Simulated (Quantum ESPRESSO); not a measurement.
# BP (F-43m): potentials for phonons

Wanted: the same phonon run on BP (F-43m) at several levels.

Method: DFT LDA, scalar-relativistic, plane waves, PseudoDojo norm-conserving pseudopotentials, in Quantum ESPRESSO 7.5.

**What experiment says.**

For BP, zinc blende (metal-flux-grown single crystal, 100 K), “Thermal expansion coefficients of high thermal conducting BAs and BP materials” (2019, arxiv:1906.04101) gives, by single-crystal XRD (Mo K-alpha): lattice constant a (cubic a at 100 K) 4.5383 ± 0.0008 Å.

“Boron phosphide under pressure: in situ study by Raman scattering and X-ray diffraction” (2015, arxiv:1505.05714) reports for BP, zinc blende, by Raman scattering, 514.5 nm, backscattering (synthetic BP; powder or crystal not specified, 300 K): Raman mode (TO at Gamma (T2), ambient spectrum) 794 cm⁻¹ [very weak band; the pressure fit in the same paper quotes about 797 cm-1].

Report form: the programs' logs are mostly left out.

## Step 1: The structure

The structure is cubic, space group F-43m (No. 216). The conventional cell has a = 4.538 Å, b = 4.538 Å, c = 4.538 Å, α = 90.00°, β = 90.00°, γ = 90.00°. Nearest to B lie 4 P at 1.97 Å. P has 4 B at 1.97 Å nearest. Farther neighbours are not listed.

## Step 2: A first look

Before anything dear is run, a loose run with smearing shows whether this is a metal and how far the cell is from rest.

Input file probe.in:

```
 &control
    calculation='scf',
    prefix='x',
    outdir='./tmp',
    pseudo_dir='./pseudo',
    tprnfor=.true.,
    tstress=.true.,
    verbosity='high',
 /
 &system
    ibrav=0,
    nat=2,
    ntyp=2,
    ecutwfc=76.0,
    occupations='smearing',
    smearing='gaussian',
    degauss=0.01,
 /
 &electrons
    conv_thr=1.0d-07,
    mixing_beta=0.7,
    electron_maxstep=100,
 /
ATOMIC_SPECIES
 B      10.8100  B.upf
 P      30.9738  P.upf
CELL_PARAMETERS angstrom
    -2.269000000    0.000000000    2.269000000
     0.000000000    2.269000000    2.269000000
    -2.269000000    2.269000000    0.000000000
ATOMIC_POSITIONS crystal
 B      0.000000000   0.000000000   0.000000000
 P      0.250000000   0.250000000   0.250000000
K_POINTS automatic
 6 6 6 0 0 0
```

Launch:

```bash
$ OMP_NUM_THREADS=1 mpirun -n 4 pw.x -nk 4 -in probe.in > probe.out
```

It took 1.7 s on 4 MPI ranks of Arm Neoverse V1, shared host.

Numbers from this step:

```
volume per atom   : 11.68 Å³
pressure          : -5.466 GPa
gap on the k-mesh : 1.315 eV
```

A gap of 1.3 eV opens on this mesh, so the crystal is taken as an insulator; the start stands at -5.5 GPa.

## Step 3: Relaxing the cell and atoms

Frequencies change by per cents with a per cent of volume, so the structure is first brought to rest at this level of theory.

Input file relax.in:

```
 &control
    calculation='vc-relax',
    prefix='x',
    outdir='./tmp',
    pseudo_dir='./pseudo',
    tprnfor=.true.,
    tstress=.true.,
    forc_conv_thr=2.0d-05,
    etot_conv_thr=1.0d-07,
    nstep=40,
 /
 &system
    ibrav=0,
    nat=2,
    ntyp=2,
    ecutwfc=76.0,
    occupations='fixed',
    nbnd=6,
 /
 &electrons
    conv_thr=1.0d-11,
    mixing_beta=0.7,
    electron_maxstep=100,
 /
 &ions
 /
 &cell
    press_conv_thr=0.2,
 /
ATOMIC_SPECIES
 B      10.8100  B.upf
 P      30.9738  P.upf
CELL_PARAMETERS angstrom
    -2.269000000    0.000000000    2.269000000
     0.000000000    2.269000000    2.269000000
    -2.269000000    2.269000000    0.000000000
ATOMIC_POSITIONS crystal
 B      0.000000000   0.000000000   0.000000000
 P      0.250000000   0.250000000   0.250000000
K_POINTS automatic
 12 12 12 0 0 0
```

Launch:

```bash
$ OMP_NUM_THREADS=1 mpirun -n 4 pw.x -nk 4 -in relax.in > relax.out
```

The job ended after 20 s (4 MPI ranks; 80 s of CPU time).

The steps of the relaxation:

```
step  energy less that of the first step (eV)  largest force (eV/Å)  pressure (GPa)  volume (Å³)
   1                                   0.0000                0.0000           -5.59        23.36
   2                                  -0.0137                0.0000           -0.93        22.70
   3                                  -0.0140                0.0000            0.04        22.58
   4                                  -0.0140                0.0000            0.00        22.58
   5                                  -0.0138                0.0000           -0.01        22.58
```

```
conventional cell, symmetrised  before  after  change
                         a (Å)   4.538  4.487  -1.1 %
                         b (Å)   4.538  4.487  -1.1 %
                         c (Å)   4.538  4.487  -1.1 %
              volume (Å³/atom)   11.68  11.29  -3.3 %
```

The relaxed structure:

```
CELL_PARAMETERS angstrom
-2.24341 0.00000 2.24341
0.00000 2.24341 2.24341
-2.24341 2.24341 0.00000
ATOMIC_POSITIONS crystal
B 0.00000 0.00000 0.00000
P 0.25000 0.25000 0.25000
```

The last row of the table of steps is pw.x's closing run on a basis chosen anew for the final cell, so its energy can jump.

Numbers from this step:

```
volume per atom   : 11.29 Å³
pressure          : -0.01400 GPa
gap on the k-mesh : 1.157 eV
```

The volume changes by -3.3 % from the cell with which this run began.

## Step 4: Self-consistent run for the response

The response is built on this ground state, so it is converged far tighter than an energy would need. With a gap, occupations are fixed, which also allows the response to an electric field.

Input file scf.in:

```
 &control
    calculation='scf',
    prefix='x',
    outdir='./tmp',
    pseudo_dir='./pseudo',
    tprnfor=.true.,
    tstress=.true.,
 /
 &system
    ibrav=0,
    nat=2,
    ntyp=2,
    ecutwfc=76.0,
    occupations='fixed',
    nbnd=6,
 /
 &electrons
    conv_thr=1.0d-12,
    mixing_beta=0.7,
    electron_maxstep=100,
 /
ATOMIC_SPECIES
 B      10.8100  B.upf
 P      30.9738  P.upf
CELL_PARAMETERS angstrom
    -2.243406830    0.000000000    2.243406830
     0.000000000    2.243406830    2.243406830
    -2.243406830    2.243406830    0.000000000
ATOMIC_POSITIONS crystal
 B      0.000000000   0.000000000   0.000000000
 P      0.250000000   0.250000000   0.250000000
K_POINTS automatic
 12 12 12 0 0 0
```

Launch:

```bash
$ OMP_NUM_THREADS=1 mpirun -n 4 pw.x -nk 4 -in scf.in > scf.out
```

Elapsed: 5.3 s, on 4 MPI ranks; 21 s of CPU time.

The cell stands at -0.014 GPa, close enough for phonons.

## Step 5: Linear response at Γ

At q = 0 one unit cell holds all displacements; symmetry groups them into irreducible representations that are solved one by one. The response to a field gives ε∞ and the Born charges, which polar modes need.

Input file ph.in:

```
phonons
 &inputph
    prefix='x',
    outdir='./tmp',
    fildyn='g.dyn',
    tr2_ph=1.0d-18,
    epsil=.true.,
 /
0.000000000000 0.000000000000 0.000000000000
```

Launch:

```bash
$ OMP_NUM_THREADS=1 mpirun -n 4 ph.x -nk 4 -in ph.in > ph.out
```

Elapsed: 64 s, on 4 MPI ranks; 4.3 min of CPU time.

Read from the output:

| Quantity | Value |
| --- | --- |
| miss of the charge sum rule | 0.003640 e |
| largest acoustic frequency at the zone centre before the sum rule | -0.52 cm⁻¹ |
| highest optical zone-centre mode (no LO-TO term) | 821.4 cm⁻¹ |
| lowest optical zone-centre mode | 821.4 cm⁻¹ |
| mean high-frequency dielectric constant | 9.159 |
| largest Born charge in size (third of the trace) | 0.6457 e |

Born charge (rows field, columns displacement), before the sum rule (e), principal values of the symmetric part by kind of site:

```
atom  atoms with these values      low   middle     high     mean
  B1                        1  -0.6457  -0.6457  -0.6457  -0.6457
  P2                        1   0.6421   0.6421   0.6421   0.6421
```

In full for B1:

```
-0.6457  0.0000  0.0000
 0.0000 -0.6457  0.0000
 0.0000  0.0000 -0.6457
```

High-frequency dielectric tensor:

```
9.16 0.00 0.00
0.00 9.16 0.00
0.00 0.00 9.16
```

The acoustic modes at Γ come out as far as 0.5 cm⁻¹ from zero, where they should vanish, a small numerical error; the Born charges miss their sum rule by 0.0036 e, which is good.

## Step 6: Zone-centre analysis

A rigid shift of the crystal must cost nothing, but grids and finite bases break this; the acoustic sum rule is imposed before the matrix is diagonalised again. With Born charges the intensities follow, and the static dielectric tensor.

Input file dynmat.in:

```
 &input
    fildyn='g.dyn',
    asr='simple',
    fileig='dynmat.eig',
    lperm=.true.,
 /
```

Launch:

```bash
$ dynmat.x -in dynmat.in > dynmat.out
```

Wall time 0.45 s (1 thread).

Numbers from this step:

```yaml
mean_static_dielectric_constant: 9.326
```

Unit eigenvectors of the mass-weighted matrix after the sum rule; no LO-TO term. Modes at Γ, with each element's share of the kinetic energy:

```
mode  frequency (cm⁻¹)  symmetry  B %  P %
   1               0.0  acoustic   26   74
   2               0.0  acoustic   26   74
   3               0.0  acoustic   26   74
   4             821.4        T2   74   26
   5             821.4        T2   74   26
   6             821.4        T2   74   26
```

Displacements in mode 5 (821.4 cm⁻¹), the largest set to 1:
```
B1   0.00  1.00  0.00
P2   0.00 -0.35  0.00
```

Degenerate modes summed, no LO-TO term. Infrared lines, with heights relative to the strongest:

```
position (cm⁻¹)  lines merged  label  IR intensity, relative
            821             3     T2                     100
```

Static dielectric tensor (ions relaxed, fixed cell):

```
9.33 0.00 0.00
0.00 9.33 0.00
0.00 0.00 9.33
```

The rule moves no optical mode by more than 0.1 cm⁻¹.

## Step 7: Modes along a direction of q (1 0 0)

A longitudinal polar mode sets up a macroscopic field that stiffens it; the term hangs on the direction from which q goes to zero.

Input file dynmat.in:

```
 &input
    fildyn='g.dyn',
    asr='simple',
    fileig='dynmat.eig',
    q(1)=1.0,
    q(2)=0.0,
    q(3)=0.0,
 /
```

Launch:

```bash
$ dynmat.x -in dynmat.in > dynmat.out
```

Elapsed: 0.45 s, on 1 thread.

This step gave:

| Property | Result |
| --- | --- |
| highest mode moved by the LO-TO term | 828.8 cm⁻¹ |

Zone-centre frequencies as printed; negative means imaginary. Modes:

```
mode  frequency (cm⁻¹)
   1                 0
   2                 0
   3                 0
   4             821.4
   5             821.4
   6             828.8
```

The field moves one mode, from 821 to 829 cm⁻¹; the others stay.

## Step 8: Relaxation, LDA, JTH PAW

Each level has its own equilibrium cell, and frequencies belong to that cell.

The potential files change with the level, under the same file names as before.

This step: DFT LDA, scalar-relativistic, plane waves, JTH PAW pseudopotentials (Quantum ESPRESSO 7.5).

relax.in: that of step 3 with these lines changed.

```diff
@@ -15,3 +15,4 @@
     ntyp=2,
-    ecutwfc=76.0,
+    ecutwfc=40.0,
+    ecutrho=200.0,
     occupations='fixed',
@@ -33,5 +34,5 @@
 CELL_PARAMETERS angstrom
-    -2.269000000    0.000000000    2.269000000
-     0.000000000    2.269000000    2.269000000
-    -2.269000000    2.269000000    0.000000000
+    -2.243406830    0.000000000    2.243406830
+     0.000000000    2.243406830    2.243406830
+    -2.243406830    2.243406830    0.000000000
 ATOMIC_POSITIONS crystal
```

Launch:

```bash
$ OMP_NUM_THREADS=1 mpirun -n 4 pw.x -nk 4 -in relax.in > relax.out
```

Elapsed: 5.1 s, on 4 MPI ranks; 20 s of CPU time.

Little changed from the start: no atom moved by 0.005 Å and no cell edge by 0.1 %.

Read from the output:

| Quantity | Value |
| --- | --- |
| volume per atom | 11.30 Å³ |
| pressure | 0.002 GPa |
| gap on the k-mesh | 1.146 eV |

## Step 9: Self-consistent run for the response, LDA, JTH PAW

scf.in: that of step 4 with these lines changed.

```diff
@@ -12,3 +12,4 @@
     ntyp=2,
-    ecutwfc=76.0,
+    ecutwfc=40.0,
+    ecutrho=200.0,
     occupations='fixed',
@@ -25,5 +26,5 @@
 CELL_PARAMETERS angstrom
-    -2.243406830    0.000000000    2.243406830
-     0.000000000    2.243406830    2.243406830
-    -2.243406830    2.243406830    0.000000000
+    -2.244250646    0.000000000    2.244250646
+     0.000000000    2.244250646    2.244250646
+    -2.244250646    2.244250646    0.000000000
 ATOMIC_POSITIONS crystal
```

Launch:

```bash
$ OMP_NUM_THREADS=1 mpirun -n 4 pw.x -nk 4 -in scf.in > scf.out
```

The job ended after 2.1 s (4 MPI ranks; 8.2 s of CPU time).

## Step 10: Linear response at Γ, LDA, JTH PAW

It starts from a fresh copy of the ground state of step 9.

ph.in is that of step 5.

Launch:

```bash
$ OMP_NUM_THREADS=1 mpirun -n 4 ph.x -nk 4 -in ph.in > ph.out
```

Wall time 19 s (4 MPI ranks); 77 s of CPU time.

Numbers from this step:

| Property | Result |
| --- | --- |
| miss of the charge sum rule | 0.002700 e |
| largest acoustic frequency at the zone centre before the sum rule | -0.11 cm⁻¹ |
| highest optical zone-centre mode (no LO-TO term) | 822.8 cm⁻¹ |
| lowest optical zone-centre mode | 822.8 cm⁻¹ |
| mean high-frequency dielectric constant | 9.207 |
| largest Born charge in size (third of the trace) | 0.6326 e |

Born charge (rows field, columns displacement), before the sum rule (e), principal values of the symmetric part by kind of site:

```
atom  atoms with these values      low   middle     high     mean
  B1                        1  -0.6326  -0.6326  -0.6326  -0.6326
  P2                        1   0.6299   0.6299   0.6299   0.6299
```

In full for B1:

```
-0.6326  0.0000  0.0000
 0.0000 -0.6326  0.0000
 0.0000  0.0000 -0.6326
```

The acoustic modes at Γ come out as far as 0.1 cm⁻¹ from zero, where they should vanish, a small numerical error; the Born charges miss their sum rule by 0.0027 e, which is good.

## Step 11: Zone-centre analysis, LDA, JTH PAW

Input file dynmat.in:

```
 &input
    fildyn='g.dyn',
    asr='simple',
    fileig='dynmat.eig',
    lperm=.true.,
 /
```

Launch:

```bash
$ dynmat.x -in dynmat.in > dynmat.out
```

Elapsed: 0.45 s, on 1 thread.

Numbers from this step:

```yaml
mean_static_dielectric_constant: 9.367
```

Unit eigenvectors of the mass-weighted matrix after the sum rule; no LO-TO term. Modes at Γ, with each element's share of the kinetic energy:

```
mode  frequency (cm⁻¹)  symmetry  B %  P %
   1               0.0  acoustic   26   74
   2               0.0  acoustic   26   74
   3               0.0  acoustic   26   74
   4             822.8        T2   74   26
   5             822.8        T2   74   26
   6             822.8        T2   74   26
```

With LDA and JTH PAW the highest optical mode lies at 823 cm⁻¹, +0.2 % from the first level, in a cell 0.1 % larger.

## Step 12: The ladder

Simple sum rule. Levels:

```
functional                  potentials  ecutwfc (Ry)    k mesh  volume (Å³/atom)  pressure (GPa)  gap (eV)  optical mode 1 (cm⁻¹)  optical mode 2 (cm⁻¹)  optical mode 3 (cm⁻¹)  mean ε∞  CPU time (s)
       LDA  PseudoDojo norm-conserving            76  12x12x12             11.29           -0.01     1.157                  821.4                  821.4                  821.4    9.159         276.3
       LDA                     JTH PAW            40  12x12x12              11.3               0     1.146                  822.8                  822.8                  822.8    9.207            85
```

## Step 13: What came out

```yaml
space_group_after_relaxation: F-43m
volume_per_atom: 11.3 Å³
gap_on_the_k_mesh: 1.16 eV
highest_optical_zone_centre_mode_no_lo_to_term: 821.4 cm⁻¹
highest_mode_moved_by_the_lo_to_term: 828.8 cm⁻¹
mean_high_frequency_dielectric_constant: 9.16
largest_born_charge_in_size_third_of_the_trace: 0.646 e
mean_static_dielectric_constant: 9.33
imaginary_optical_modes_at_the_zone_centre_first_level_no_q_mesh_in_this_session: none
highest_listed_optical_mode_lda_with_pseudodojo_nc: 821.4 cm⁻¹
highest_listed_optical_mode_lda_with_jth_paw: 822.8 cm⁻¹
```

In words: Counted from their means, the levels span 0.1 % in volume and 0.2 % in the highest listed mode, with one functional throughout. Left out of this account: PBE+D3(BJ) with GBRV ultrasoft, since it is gradient-corrected and no frozen-mode check or second program bears its response out; PBE with PseudoDojo NC, since it is gradient-corrected and no frozen-mode check or second program bears its response out; Wu-Cohen GGA with GBRV ultrasoft, since it is gradient-corrected and no frozen-mode check or second program bears its response out; vdW-DF-cx with GBRV ultrasoft, since it is gradient-corrected and no frozen-mode check or second program bears its response out. What is said of the levels holds for those shown. At the LDA level the optical modes of BP (F-43m) at the zone centre (no LO-TO term) lie at 821 cm⁻¹. Along the directions run, the highest mode that the macroscopic field moves lies at 829 cm⁻¹. Lattice motion raises the mean dielectric constant from 9.159 to 9.326. The Lyddane-Sachs-Teller relation holds: (ωLO/ωTO)² is 1.02 and ε₀/ε∞ is 1.02. These are harmonic frequencies at zero temperature: anharmonic shifts and linewidths and thermal expansion are left out.

Comparison with the measured values:

| quantity | measured | LDA PseudoDojo norm-conserving, Quantum ESPRESSO | LDA JTH, Quantum ESPRESSO |
| --- | --- | --- | --- |
| lattice constant a (Å) | 4.5383 | 4.487 (-1.1 %) | 4.489 (-1.1 %) |
| Raman mode, TO at Gamma (T2), ambient … (cm⁻¹) | 794 | 821 (+3.5 %) | 823 (+3.6 %) |

Measured values from arxiv:1906.04101 (2019) and arxiv:1505.05714 (2015).

**Verdict.** The lattice constant a is off by -1.1 % at LDA PseudoDojo norm-conserving, Quantum ESPRESSO: fair agreement. The Raman mode is off by +3.5 % at LDA PseudoDojo norm-conserving, Quantum ESPRESSO: fair agreement. The grades are ours: good and fair within 0.7 and 1.5 % for the lattice constant a and 3 and 7 % for the Raman mode. Zero-point motion and thermal expansion (measured at up to 300 K) are not in the computed lattice constants and Raman mode.

[Host names and launcher messages were left out of these logs when they were recorded.]

[Logs are printed without paths, hosts, clocks, repeated set-up lines and the standing remarks that a program may print on its own settings, such as how far it seeks lower states.]

[Hosts, paths, dates, database ids (printed as entryN), source tags and the programs' standing remarks are cut or masked in the printed files.]
